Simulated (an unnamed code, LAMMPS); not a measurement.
# A ladder of settings on glassy 81SiO2-7Na2O-7CaO-4ZnO (mol %) (78 atoms)

Aim: see how far forces, energy, pressure and gap of glassy 81SiO2-7Na2O-7CaO-4ZnO (mol %) (78 atoms) move when the settings change, and what each change costs. A setting counts as converged where the r.m.s. difference of forces stays under 1 % of the r.m.s. force.

Method: Kohn-Sham DFT, PBE, PAW (set soft_2), plane waves, in the unnamed code.

Most raw output is cut from this account.

## Step 1: Starting point

The cell holds 78 atoms: 22 Si, 4 Na, 2 Ca, 1 Zn and 49 O. Cell: a = 10.125 Å, b = 10.125 Å, c = 10.125 Å, α = 90.0°, β = 90.0°, γ = 90.0°. 78 atoms (22 Si, 4 Na, 2 Ca, 1 Zn, 49 O) placed at random at 2.4 g/cm³, melted at 4000 K for 10 ps at fixed volume with the Morse and Coulomb pair potential with partial charges (Pedone, Malavasi, Menziani, Cormack and Segre, J. Phys. Chem. B 110, 11780 (2006)). Quenched from 4000 K to 300 K at 300 K/ps and fixed volume, held 10 ps at zero pressure.

What the set-up can't give: The quench rate of 300 K/ps is orders of magnitude faster than experiment, which tends to freeze in extra defects. The network of bonds at the start is that of the classical potential that made the cell, and needn't be the one that DFT or experiment would give. The Brillouin zone is sampled at Γ only, in a cell whose shortest periodic width is 10 Å.

## Step 2: How the cell was made

A classical potential makes the cell, at a small fraction of what the same run would cost in DFT.

This step: classical MD, Morse and Coulomb pair potential with partial charges (Pedone, Malavasi, Menziani, Cormack and Segre, J. Phys. Chem. B 110, 11780 (2006)) (LAMMPS 22 Jul 2025 - Update 4).

Contents of in.lmp:

```
# melt-quench of Si22Na4Ca2Zn1O49
units metal
atom_style charge
boundary p p p
region box block 0 10.4215 0 10.4215 0 10.4215
create_box 5 box
mass 1 28.0850   # Si
mass 2 22.9898   # Na
mass 3 40.0780   # Ca
mass 4 65.3800   # Zn
mass 5 15.9990   # O
create_atoms 1 random 22 673603 NULL overlap 1.5 maxtry 2000
create_atoms 2 random 4 673610 NULL overlap 1.5 maxtry 2000
create_atoms 3 random 2 673617 NULL overlap 1.5 maxtry 2000
create_atoms 4 random 1 673624 NULL overlap 1.5 maxtry 2000
create_atoms 5 random 49 673631 NULL overlap 1.5 maxtry 2000
pair_style hybrid/overlay pedone 5.5 coul/long 8.0
pair_coeff * * coul/long
pair_coeff 1 5 pedone 0.340554 2.006700 2.100000 1   # Si-O
pair_coeff 2 5 pedone 0.023363 1.763867 3.006315 5   # Na-O
pair_coeff 3 5 pedone 0.030211 2.241334 2.923245 5   # Ca-O
pair_coeff 4 5 pedone 0.001221 3.150679 2.851850 1   # Zn-O
pair_coeff 5 5 pedone 0.042395 1.379316 3.618701 22   # O-O
set type 1 charge 2.4
set type 2 charge 0.6
set type 3 charge 1.2
set type 4 charge 1.2
set type 5 charge -1.2
kspace_style pppm 1.0e-4
neigh_modify delay 0 every 1 check yes
thermo_style custom step time temp pe press density
thermo_modify norm yes
timestep 0.002
thermo 100
# [... 15 lines left out ...]
fix md all nvt temp 4000 300 0.2
run 6167 post no
unfix md
thermo 1666
fix md all npt temp 300 300 0.2 iso 0 0 2
run 5000 post no
unfix md
write_dump all custom glass.dump id type xs ys zs modify sort id
```

Launch:

```
> lmp -in in.lmp -log none -nocite
```

## Step 3: Plane-wave single point

This run is the reference for what follows, at a cutoff of 420 eV.

Contents of input.yaml:

```yaml
crystal:
  lattice:
    - [10.12515, 0.0, 0.0]
    - [0.0, 10.12515, 0.0]
    - [0.0, 0.0, 10.12515]
  atoms:
    - { symbol: Si, position: [0.24341, 0.25369, 0.36632] }
    - { symbol: Si, position: [0.53984, 0.27407, 0.32374] }
    - { symbol: Si, position: [0.02493, 0.79244, 0.14222] }
    - { symbol: Si, position: [0.56697, 0.82767, 0.78986] }
    - { symbol: Si, position: [0.36824, 0.43672, 0.01717] }
    - { symbol: Si, position: [0.90019, 0.06114, 0.50033] }
    - { symbol: Si, position: [0.07128, 0.36056, 0.77227] }
    - { symbol: Si, position: [0.4125, 0.05381, 0.68664] }
[... 66 atom lines left out ...]
    - { symbol: O, position: [0.96968, 0.89511, 0.02452] }
    - { symbol: O, position: [0.63148, 0.61949, 0.14338] }
    - { symbol: O, position: [0.80332, 0.5117, 0.29041] }
    - { symbol: O, position: [0.26514, 0.29935, 0.02324] }
kpoints:
  mp_grid: { grid: [1, 1, 1] }
hamiltonian:
  xc: pbe
scf:
  occupations: { method: fixed }
output:
  forces: true
  stress: true
  populations: true
  dos:
    method: { smearing: { sigma: 0.15 } }
    de: 0.1
    projected: { site_lists: { Ca: [Ca], Na: [Na], O: [O], Si: [Si], Zn: [Zn] } }
  eigenvalues: true
  write_density: true
  write_potential: true
  volumetric_format: npy
```

Launch:

```
> dft run input.yaml --threads 4 --pin off --max-ram 8192MiB --backend cpu --events-out ev --progress --plain --runs-dir out
```

It took 13 s on 4 threads of Arm Neoverse V2, shared host; peak memory 1.3 GiB; 49 s of CPU time.

Read from the output:

| Quantity | Value |
| --- | --- |
| free energy | -54763.9793 eV |
| free energy per atom | -702.1023 eV/atom |
| SCF cycles | 10 |
| pressure | 5.239 GPa |
| r.m.s. force component | 1.421 eV/Å |
| longest force | 5.572 eV/Å |
| Fermi energy | 4.731 eV |
| gap (highest filled to lowest empty level) | 2.655 eV |
| spilling of the projection | 0.01233 |

The r.m.s. force component of 1.4 eV/Å and the pressure of 5.2 GPa set the scale for the differences below.

## Step 4: Support functions low

The cell is solved in localised support functions.

This step: Kohn-Sham DFT, PBE, PAW (set soft_2), localised support functions (low) (unnamed code).

Changes to input.yaml since step 3:

```diff
@@ -13,2 +13,4 @@
   occupations: { method: fixed }
+  eigensolver: { kind: { support_functions: { accuracy: low } } }
+  max_iter: 150
 output:
@@ -22,4 +24 @@
   eigenvalues: true
-  write_density: true
-  write_potential: true
-  volumetric_format: npy
```

Elapsed: 2.3 min, on 4 threads; peak memory 2.7 GiB; 9 min of CPU time.

The program notes that the band table was not solved further than the SCF left it and it switched symmetry off.

Keys that differ from the reference: support_functions.accuracy = "low" and scf.max_iter = 150.

Forces differ from the reference by 0.71 meV/Å r.m.s., 0.050 % of their size, well within a tolerance of 1 %; the energy by -4.7 meV/atom. It took 2.3 min and 17 cycles; the reference's time can't be set against it, since the two runs asked for unlike analyses.

## Step 5: Functional PBEsol

PBEsol restores the gradient expansion of exchange for slowly varying densities and usually gives shorter bonds in solids than PBE.

This step: Kohn-Sham DFT, PBEsol, PAW (set soft_2), plane waves (unnamed code).

Changes to input.yaml since step 4:

```diff
@@ -10,7 +10,5 @@
 hamiltonian:
-  xc: pbe
+  xc: pbesol
 scf:
   occupations: { method: fixed }
-  eigensolver: { kind: { support_functions: { accuracy: low } } }
-  max_iter: 150
 output:
```

The job ended after 11 s (4 threads; peak memory 1.3 GiB).

Forces differ from the reference by 59 meV/Å r.m.s., 4.1 % of their size; the pressure by -2.8 GPa and the gap by -0.029 eV.

## Step 6: Support functions medium

With localised support functions most steps grow linearly with size, though the diagonalisation grows faster unless the density matrix is cut; this run measures error and cost at this size. Besides, the program derives a nominal cutoff of 464 eV for this run, against the reference's 420.

This step: Kohn-Sham DFT, PBE, PAW (set soft_2), localised support functions (medium) (unnamed code).

Changes to input.yaml since step 5:

```diff
@@ -10,5 +10,7 @@
 hamiltonian:
-  xc: pbesol
+  xc: pbe
 scf:
   occupations: { method: fixed }
+  eigensolver: { kind: { support_functions: { accuracy: medium } } }
+  max_iter: 150
 output:
```

It took 2.7 min on 4 threads; peak memory 2.7 GiB.

Keys that differ from the reference: support_functions.accuracy = "medium" and scf.max_iter = 150.

Forces differ from the reference by 0.65 meV/Å r.m.s., 0.046 % of their size, well within a tolerance of 1 %; the energy by -4.7 meV/atom. It took 2.7 min and 20 cycles; the reference's time can't be set against it, since the two runs asked for unlike analyses.

## Step 7: Functional r2SCAN (500 eV)

The meta-GGA r2SCAN uses the kinetic energy density as well as the density and its gradient. Besides, the cutoff goes from 420 to 500 eV.

This step: Kohn-Sham DFT, r2SCAN, PAW (set soft_2), plane waves (unnamed code).

input.yaml, the sections that differ from step 6:

```yaml
hamiltonian:
  xc: r2scan
scf:
  occupations: { method: fixed }
output:
  forces: true
  stress: true
  populations: intrinsic
  dos:
    method: { smearing: { sigma: 0.08 } }
    de: 0.1
    projected: { site_lists: { Ca: [Ca], Na: [Na], O: [O], Si: [Si], Zn: [Zn] } }
  eigenvalues: true
# crystal, kpoints: as in step 6
```

Elapsed: 31 s, on 4 threads; peak memory 2.6 GiB; 2 min of CPU time.

Forces differ from the reference by 138 meV/Å r.m.s., 9.7 % of their size; the pressure by -4.8 GPa and the gap by +0.54 eV. It took 31 s and 10 cycles; the reference's time can't be set against it, since the two runs asked for unlike analyses.

## Step 8: Cutoff 200 eV

The basis is cut, and this run measures the price in accuracy. It goes from 420 to 200 eV.

This step: Kohn-Sham DFT, PBE, PAW (set soft_2), plane waves (unnamed code).

Changes to input.yaml since step 7:

```diff
@@ -10,3 +10,3 @@
 hamiltonian:
-  xc: r2scan
+  xc: pbe
 scf:
@@ -16,3 +16,3 @@
   stress: true
-  populations: intrinsic
+  populations: true
   dos:
@@ -22 +22,3 @@
   eigenvalues: true
+basis:
+  ecutwfc: "200 eV"
```

Run time: 5 s. Hardware: 4 threads; peak memory 0.64 GiB.

The program notes that the cutoff lies under the one recommended for these potentials.

Forces differ from the reference by 349 meV/Å r.m.s., 25 % of their size, far over a tolerance of 1 %; the energy by +4502 meV/atom, the pressure by +2.0 GPa and the gap by -0.44 eV. The setting is coarser than the default on purpose.

## Step 9: Charge -1 (smearing 0.025 eV, spin polarised)

One electron is added with the atoms held, which probes the frontier levels; spin is allowed. Besides, the occupations change to fermi-dirac smearing of 0.025 eV.

input.yaml, the sections that differ from step 8:

```yaml
total_charge: -1
scf:
  occupations: { method: fermi_dirac, width: 0.025 }
output:
  forces: true
  stress: true
  populations: true
  dos:
    method: { smearing: { sigma: 0.1 } }
    de: 0.1
    projected: { site_lists: { Ca: [Ca], Na: [Na], O: [O], Si: [Si], Zn: [Zn] } }
  eigenvalues: true
  write_density: true
  write_potential: true
  volumetric_format: npy
magnetization:
  spin_polarized: true
# crystal, kpoints, hamiltonian: as in step 8
# basis: removed
```

The job ended after 21 s (4 threads; peak memory 1.9 GiB).

The program notes that spin was on with no starting moments.

Keys that differ from the reference: magnetization.spin_polarized = true, scf.occupations.method = "fermi_dirac", scf.occupations.width = 0.025 and total_charge = -1.

Forces differ from the reference by 66 meV/Å r.m.s., 4.6 % of their size. It took 1.6 times the reference's time (shared host, so rough). The charged cell sits on a uniform background, and 2 levels, counted over both spins, are partly filled, with a moment of 0.00 μB; smearing, self-interaction or a start without moments can each leave the charge so.

Numbers from this run:

* free energy: -54756.6457 eV
* free energy per atom: -702.0083 eV/atom
* SCF cycles: 17
* pressure: 5.693 GPa
* r.m.s. force component: 1.399 eV/Å
* longest force: 5.514 eV/Å
* Fermi energy: 7.349 eV
* levels partly filled by over 2 per cent: 2
* spilling of the projection: 0.01242

Length of the force by element:

```csv
element,coordination,atoms,mean length of the force (eV/Å),spread,least,most
Ca,all,2,1.02,0.305,0.720,1.33
Na,all,4,0.454,0.232,0.224,0.841
O,all,49,1.95,1.06,0.429,5.51
Si,all,22,3.00,0.831,1.00,4.97
Zn,all,1,1.21,0,1.21,1.21
```

Löwdin charges by element (they lack the spilled electrons, 0.072 e an atom on average):

```csv
element,coordination,atoms,mean charge (e),spread,least,most
Ca,all,2,1.71,0.0021,1.70,1.71
Na,all,4,0.758,0.0289,0.715,0.796
O,all,49,-0.844,0.0703,-1.03,-0.769
Si,all,22,1.73,0.0386,1.64,1.79
Zn,all,1,1.47,0,1.47,1.47
```

Density of states as counts of states in windows of 1 eV (from the Fermi level), total and the larger projections:

```csv
from (eV),to (eV),total up,total down,O p,Si p,Si s
-14,-13,4.2,4.2,5.6,0.4,1.9
-13,-12,5.6,5.6,7.7,1.0,1.8
-12,-11,6.7,6.7,9.6,1.7,1.4
-11,-10,12.9,12.9,19.8,4.9,0.6
-10,-9,9.3,9.3,14.0,3.2,0.2
-9,-8,14.8,14.8,21.5,2.3,0.1
-8,-7,23.2,23.2,38.0,2.5,0.2
-7,-6,25.5,25.5,45.7,2.0,0.2
-6,-5,21.6,21.6,40.0,1.1,0.1
-5,-4,17.9,17.9,33.5,0.9,0.1
-4,-3,6.7,6.7,12.3,0.3,0.0
-3,-2,2.3,2.3,4.3,0.1,0.0
-2,-1,0.0,0.0,0.0,0.0,0.0
-1,0,0.4,0.4,0.0,0.0,0.1
0,1,0.7,0.7,0.0,0.0,0.2
1,2,6.6,6.6,0.8,1.9,1.1
2,3,11.1,11.1,1.5,3.7,2.4
3,4,12.3,12.3,2.2,8.4,3.0
4,5,16.1,16.1,3.2,13.2,2.6
```

Between -26 and -14 eV lie 137 more states.

The levels nearest the highest filled one (over half full), pooled over k-points and spins:

```csv
level less the highest filled one (eV),occupation
-0.359,1
-0.359,1
-0.173,1
-0.173,1
0,1
0,1
2.71,0.5
2.71,0.5
3.87,0
3.87,0
4.17,0
4.17,0
```

Valence density in the bc plane at fractional x = 0.803, with atoms of Si and Zn and O within 0.2 Å of it. It is the smooth field of the valence electrons, not physical close to the nuclei.

Ten steps, logarithmic in the rise over the least value, from '_' (0 e/Å³) to '@' (29 e/Å³), each cell a mean:
```
::++****--..__________..::----..________________________
::++****==..______________....__________________________
..--====::..____________________......__________________
__......________________________......__________________
________________________________......__________________
________________....____________________________________
______________........__________________________________
________..............__________________________________
____..--====--::____......____________________......____
____::==****==::..::--==--..________............::::::..
....::==****==::..--++**++--..__..::----::....::------..
......::----::....--++**++--::..::==++++==::..::----::..
__..........______..--====::....::==++++--::....::::....
__......____________..............::----::..____________
........________________..::::::........________________
..::::..________________::==++==::..____________..::::..
::......______________..--++****--..__________..--**##==
::..____________________::++**++--..__________..++@@@@**
..______________________..------..____________..--**##==
________________________........________________..::::..
______________________....::::..________________________
______________________..--====::..______________________
____..________________::++****--..______________________
..::----..____________::++**++--..______________________
```
Columns run along b (10.1 Å), rows up along c (10.1 Å). Atoms in or near the plane, at fractional coordinates: Si at (0.31, 0.64), Zn at (0.92, 0.26), O at (0.17, 0.58), O at (0.09, 0.94), O at (0.48, 0.04), O at (0.40, 0.53), O at (0.51, 0.29).

Electrostatic potential energy in the bc plane at fractional x = 0.803, with atoms of Si and Zn and O within 0.2 Å of it. With pseudopotentials it is smooth inside the atoms' cores, unlike the true potential.

Values in eV, 13 rows by 16 columns, each cell a mean:
```
 -6 -37 -11  10  10  10   9   3   4   7   9  10  10  10  10  10
  6  -7   4  10   9   9   9   8   8   8   9  11  10  10   9  10
 10  10  10   9   8   8   9   9   9   9  10  10   9   9   9   9
 10  10   9   4 -10 -12   3   8   9  10  10   9   8   8   9   9
  8   7  -8 -12 -37 -39  -9   7   9   9   9   7   4   4   7   8
  4  -3 -35 -26 -15 -23 -28  -7   5   6   0   0 -12 -19  -6   4
  0  -1   0   5   8   0 -26 -17 -22 -14 -32 -20 -12 -19  -4   3
  6   6   9  10  10  10   6 -10 -35 -22  -2   4   5   3   4   6
  5   9  11  11  10  10   8  -9 -29  -4   8   9   8   2 -13 -11
 -2   9  11  11  10   9   7 -14 -31  -1  10  10   9  -6 -34 -32
  5  10  10  10  10   8   3  -3  -2   6   9  10  10   5  -9  -9
 10  10  11  10  10   9   4 -12  -6   7   9  10  10  10   9   9
 10   4   9  10  10  10   3 -33 -22   7   9   9  10  11  11  11
```
Columns run along b (10.1 Å; values clipped at the 3rd and 97th percentile), rows up along c (10.1 Å). Atoms in or near the plane, at fractional coordinates: Si at (0.31, 0.64), Zn at (0.92, 0.26), O at (0.17, 0.58), O at (0.09, 0.94), O at (0.48, 0.04), O at (0.40, 0.53), O at (0.51, 0.29).

## Step 10: Own harder PAW set (930 eV)

Another set of potentials is tried, to see how much of the result hangs on them. The valence count goes from 450 to 458 electrons, so the frozen core changes too. Besides, the cutoff goes from 420 to 930 eV.

This step: Kohn-Sham DFT, PBE, PAW (dft set), plane waves (unnamed code).

input.yaml, the sections that differ from step 9:

```yaml
hamiltonian:
  xc: pbe
  pseudopotentials: { kind: paw, source: dft }
scf:
  occupations: { method: fixed }
output:
  forces: true
  stress: true
  populations: intrinsic
  dos:
    method: { smearing: { sigma: 0.08 } }
    de: 0.1
    projected: { site_lists: { Ca: [Ca], Na: [Na], O: [O], Si: [Si], Zn: [Zn] } }
  eigenvalues: true
# crystal, kpoints: as in step 9
# total_charge: removed
# magnetization: removed
```

Elapsed: 41 s, on 4 threads; peak memory 4.1 GiB.

Keys that differ from the reference: hamiltonian.pseudopotentials.kind = "paw" and hamiltonian.pseudopotentials.source = "dft".

Forces differ from the reference by 5.8 meV/Å r.m.s., 0.40 % of their size; the pressure by -0.079 GPa. It took 41 s and 13 cycles; the reference's time can't be set against it, since the two runs asked for unlike analyses.

## Step 11: Dispersion D3(BJ)+ATM

Semilocal functionals miss long-range dispersion, so a term for it is added. Such a term doesn't depend on the density, so the levels stay.

This step: Kohn-Sham DFT, PBE+D3(BJ) with three-body term, PAW (set soft_2), plane waves (unnamed code).

Changes to input.yaml since step 10:

```diff
@@ -11,3 +11,3 @@
   xc: pbe
-  pseudopotentials: { kind: paw, source: dft }
+  dispersion: d3bjatm
 scf:
@@ -19,3 +19,3 @@
   dos:
-    method: { smearing: { sigma: 0.08 } }
+    method: { smearing: { sigma: 0.15 } }
     de: 0.1
```

Run time: 12 s. Hardware: 4 threads; peak memory 1.3 GiB.

Forces differ from the reference by 6.9 meV/Å r.m.s., 0.49 % of their size; the pressure by -1.7 GPa.

## Step 12: Another setting: scf.n_extra_bands = 16

Changed here: scf.n_extra_bands = 16.

This step: Kohn-Sham DFT, PBE, PAW (set soft_2), plane waves (unnamed code).

Changes to input.yaml since step 11:

```diff
@@ -11,5 +11,5 @@
   xc: pbe
-  dispersion: d3bjatm
 scf:
   occupations: { method: fixed }
+  n_extra_bands: 16
 output:
@@ -19,3 +19,3 @@
   dos:
-    method: { smearing: { sigma: 0.15 } }
+    method: { smearing: { sigma: 0.08 } }
     de: 0.1
```

Run time: 9.8 s. Hardware: 4 threads; peak memory 1.2 GiB; 37 s of CPU time.

Forces differ from the reference by 0.006 meV/Å r.m.s., 4.0e-4 % of their size, well within a tolerance of 1 %.

(Part 1 of 2 ends here.)

[Logs are printed without paths, hosts, clocks, repeated set-up lines and the standing remarks that a program may print on its own settings, such as how far it seeks lower states.]

[Hosts, paths, dates, database ids (printed as entryN), source tags and the programs' standing remarks are cut or masked in the printed files.]
